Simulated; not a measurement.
# Collinear magnetic orders of BaMn2As2, part 2 of 2

A self-consistent run ends on one state, which hangs on the start. Several orders of BaMn2As2 are therefore started and their energies compared.

Plane-wave spin-polarised DFT; first run at PBEsol; each input names its own settings.

So far, largest site moment (μB): step 2 (start 1: ferro ++) 3.59; step 3 (antiferromagnetic, start moments [0.0, 3.5, -3.5, 0.0, 0.0] μB …) 3.67.

In doubt: couplings from runs with rigid moments are approximate, which bears on exchange couplings and what follows from them.

## Step 4: Start 3: antiferro q=(0,1/2,0) +−+−

Level of this step: PBEsol; plane-wave spin-polarised DFT, collinear, PAW, self-consistent single point; PAW set soft_1.

Wavevectors q are in fractions of the reciprocal vectors of the first cell as typed.

This order needs a doubled cell of 10 atoms.

The input, input.yaml:

```yaml
crystal:
  lattice:
    - [-2.1318397545, 2.1318397545, 6.6904855244]
    - [4.263679509, -4.263679509, 13.3809710488]
    - [2.1318397545, 2.1318397545, -6.6904855244]
  atoms:
    - { symbol: Ba, position: [0.0, 0.0, 0.0] }
    - { symbol: Ba, position: [0.0, 0.5, 0.0] }
    - { symbol: Mn, position: [0.75, 0.125, 0.5], spin: 3.5 }
    - { symbol: Mn, position: [0.75, 0.625, 0.5], spin: -3.5 }
    - { symbol: Mn, position: [0.25, 0.375, 0.5], spin: 3.5 }
    - { symbol: Mn, position: [0.25, 0.875, 0.5], spin: -3.5 }
    - { symbol: As, position: [0.63807672, 0.31903836, 0.0] }
    - { symbol: As, position: [0.63807672, 0.81903836, 0.0] }
    - { symbol: As, position: [0.36192328, 0.18096164, 0.0] }
    - { symbol: As, position: [0.36192328, 0.68096164, 0.0] }
magnetization:
  spin_polarized: true
kpoints:
  mp_grid: { grid: [14, 7, 14] }
hamiltonian:
  xc: pbesol
  pseudopotentials: { kind: paw, paw: { folder: soft_1 }, xc_functional: pbe }
scf:
  occupations: { method: fermi_dirac, width: 0.1 }
  lower_state_search: "off"
checkpoint:
  write: ground.run
  compress: false
  write_wavefunctions: false
  write_every: 100000
```

Launch:

```
$ dft run input.yaml --threads 4 --pin off --max-ram 8192MiB --backend cpu --events-out ev --progress --plain --runs-dir out
```

Numbers of over 12 decimals in the logs are rounded to 6 here.

The log of the run:

```text
[...]
Crystal: 10 atoms, lattice volume = 243.252 Å³
Basis set: ecut = 420 eV, 4767 PW (Γ), FFT grids on a1+a3, a2+2a3, a3
Bands: 93, of which v1, the nominal top of the filled ones, is band 70 counted from 1 (69 counted from 0)
Symmetry: 4 space group operations
[...]
k-points: 372 of 1372
[...]
Starting moments: Σ|m| = 14 μB on 4 of 10 sites
[...]
Free energy (F): -46457.343028 eV
[...]
Internal energy: -46457.166865 eV  (E = F + TS)
E sigma→0 (E₀):  -46457.254947 eV
Entropy (-TS):   -0.176163 eV (-17.616 meV/atom)
Fermi energy:    9.954269 eV
[...]
[key lines of the parts left out:]
SCF converged after 15 iterations
Magnetization: 0.0000 μB (70.0000 up, 70.0000 down)
```

Run time: 3.3 min. Hardware: 4 threads of Arm Neoverse V1, shared host; peak memory 6.7 GiB; 13 min of CPU time.

Site moment by atom:

```
atom  site moment (μB)
 Ba1              0.00
 Ba2              0.00
 Mn3              3.65
 Mn4             -3.65
 Mn5              3.65
 Mn6             -3.65
 As7             -0.01
 As8              0.01
 As9             -0.01
As10              0.01
```

The run ends antiferromagnetic, with moments up to 3.65 μB, 73.8 meV an atom below the first run in free energy.

## Step 5: Order 4, typed as antiferro q=(0,0,1/2) +−+−

A self-consistent run from these starting moments shows which magnetic state they lead to.

This order needs a doubled cell of 10 atoms.

This run holds the same structure in another cell (b 14.677 → 7.338 Å, c 7.338 → 14.677 Å).

input.yaml, the sections that differ from step 4:

```yaml
crystal:
  lattice:
    - [-2.1318397545, 2.1318397545, 6.6904855244]
    - [2.1318397545, -2.1318397545, 6.6904855244]
    - [4.263679509, 4.263679509, -13.3809710488]
  atoms:
    - { symbol: Ba, position: [0.0, 0.0, 0.0] }
    - { symbol: Ba, position: [0.0, 0.0, 0.5] }
    - { symbol: Mn, position: [0.75, 0.25, 0.25], spin: 3.5 }
    - { symbol: Mn, position: [0.75, 0.25, 0.75], spin: -3.5 }
    - { symbol: Mn, position: [0.25, 0.75, 0.25], spin: 3.5 }
    - { symbol: Mn, position: [0.25, 0.75, 0.75], spin: -3.5 }
    - { symbol: As, position: [0.63807672, 0.63807672, 0.0] }
    - { symbol: As, position: [0.63807672, 0.63807672, 0.5] }
    - { symbol: As, position: [0.36192328, 0.36192328, 0.0] }
    - { symbol: As, position: [0.36192328, 0.36192328, 0.5] }
kpoints:
  mp_grid: { grid: [14, 14, 7] }
# magnetization, hamiltonian, scf, checkpoint: as in step 4
```

The log of the run:

```text
[...]
Crystal: 10 atoms, lattice volume = 243.252 Å³
Basis set: ecut = 420 eV, 4769 PW (Γ)
Bands: 93, of which v1, the nominal top of the filled ones, is band 70 counted from 1 (69 counted from 0)
Symmetry: 8 space group operations
[...]
k-points: 228 of 1372
[...]
Starting moments: Σ|m| = 14 μB on 4 of 10 sites
[...]
Free energy (F): -46457.495063 eV
[...]
Internal energy: -46457.412874 eV  (E = F + TS)
E sigma→0 (E₀):  -46457.453968 eV
Entropy (-TS):   -0.082189 eV (-8.219 meV/atom)
Fermi energy:    9.925047 eV
[...]
[key lines of the parts left out:]
SCF converged after 13 iterations
Magnetization: 0.0000 μB (70.0000 up, 70.0000 down)
```

Run time: 1.9 min. Hardware: 4 threads; peak memory 5 GiB; 7.3 min of CPU time.

The run ends antiferromagnetic, with moments up to 3.67 μB, 89.0 meV an atom below the first run in free energy.

## Step 6: Ranking

Lowest of the starts tried; no proof of the ground state. Ranking, by row:

```
               typed order        final state  order kept  energy over the lowest (meV an atom)  energy (meV a magnetic atom)  largest moment (μB)  net moment (μB a cell)  atoms
              antiferro +-  antiferromagnetic         yes                                     0                             0                 3.67                       0      5
antiferro q=(0,0,1/2) +-+-  antiferromagnetic         yes                                 50.22                         125.5                3.671                       0     10
antiferro q=(0,1/2,0) +-+-  antiferromagnetic         yes                                 65.42                         163.6                3.647                       0     10
                  ferro ++      ferromagnetic         yes                                 139.2                           348                3.588                   7.746      5
```

## Step 7: Against a Heisenberg model

Couplings from a run on the lowest state (rigid moments), the nearest shells, then any above a tenth of the largest J:

```
 pair  distance (Å)  mean J (meV)  range within the shell (meV)
Mn–Mn          3.01         -47.0                             0
Mn–Mn          4.26         -14.7                             0
Mn–Mn          6.03          1.10                             0
Mn–Mn          6.69         -3.95                             0
Mn–Mn          6.74         0.850                             0
Mn–Mn          7.34        0.0433                             0
Mn–Mn          7.93        -0.213                           1.1
Mn–Mn          8.53         0.401                             0
```

With E = −Σ J e·e over ordered pairs, summed pair by pair out to 11.25 Å, the orders cost (meV a magnetic atom):

```
               typed order  self-consistent  from the couplings
              antiferro +-              0.0                 0.0
antiferro q=(0,0,1/2) +-+-            125.5                75.7
antiferro q=(0,1/2,0) +-+-            163.6               143.3
                  ferro ++            348.0               375.8
```

## Step 8: Outcome

```yaml
lowest_state_found: antiferromagnetic (typed antiferro +−)
largest_site_moment_in_that_state: 3.67 μB
net_moment_a_cell_in_that_state: 0 μB
next_state: antiferromagnetic, 126 meV a magnetic atom higher
```

**Reading.** Of the runs that finished, the antiferromagnetic state from the start «antiferro +−» lies lowest, with moments up to 3.67 μB, 126 meV a magnetic atom below the next, another antiferromagnetic state. The moments on Mn change by no more than 3 % between the orders, so they keep their size. The couplings rank the orders as the self-consistent runs do; the largest miss is 49.9 meV, on an order at 126 meV.

To bear in mind: Only free energies at a smearing of 0.1 eV are compared; with states at the Fermi level the differences shift at zero width. Only 4 distinct end states were reached, which is no proof of the ground state: further patterns and wavevectors are not in the ranking. Computed site moments are spin alone, inside a sphere; measured ones hold the orbital part as well. The cell is a computed entry of a database, at its computed volume; whether it is the phase that this substance takes at low temperature was not checked, so the results belong to this structure alone. The program's own search for lower states was off in the run that this rests on.

Computed beside measured:

| quantity | measured | PBEsol |
| --- | --- | --- |
| moment (Mn) (μB) | 3.9 | 3.67 (-5.9 %) |

Measured values from arxiv:1608.06110 (2016).

How well it matches: The moment is off by -5.9 %. No cell relaxation is part of this session.

[Logs and program files are shortened in this print: banners, set-up blocks, solver, clock and traceback lines can be left out without a mark of their own.]

[Logs are printed without paths, hosts, clocks, repeated set-up lines and the standing remarks that a program may print on its own settings, such as how far it seeks lower states.]

[Hosts, paths, dates, database ids (printed as entryN), source tags and the programs' standing remarks are cut or masked in the printed files.]

[Where a cell is said to come from a database of computed structures, the database is the Materials Project.]
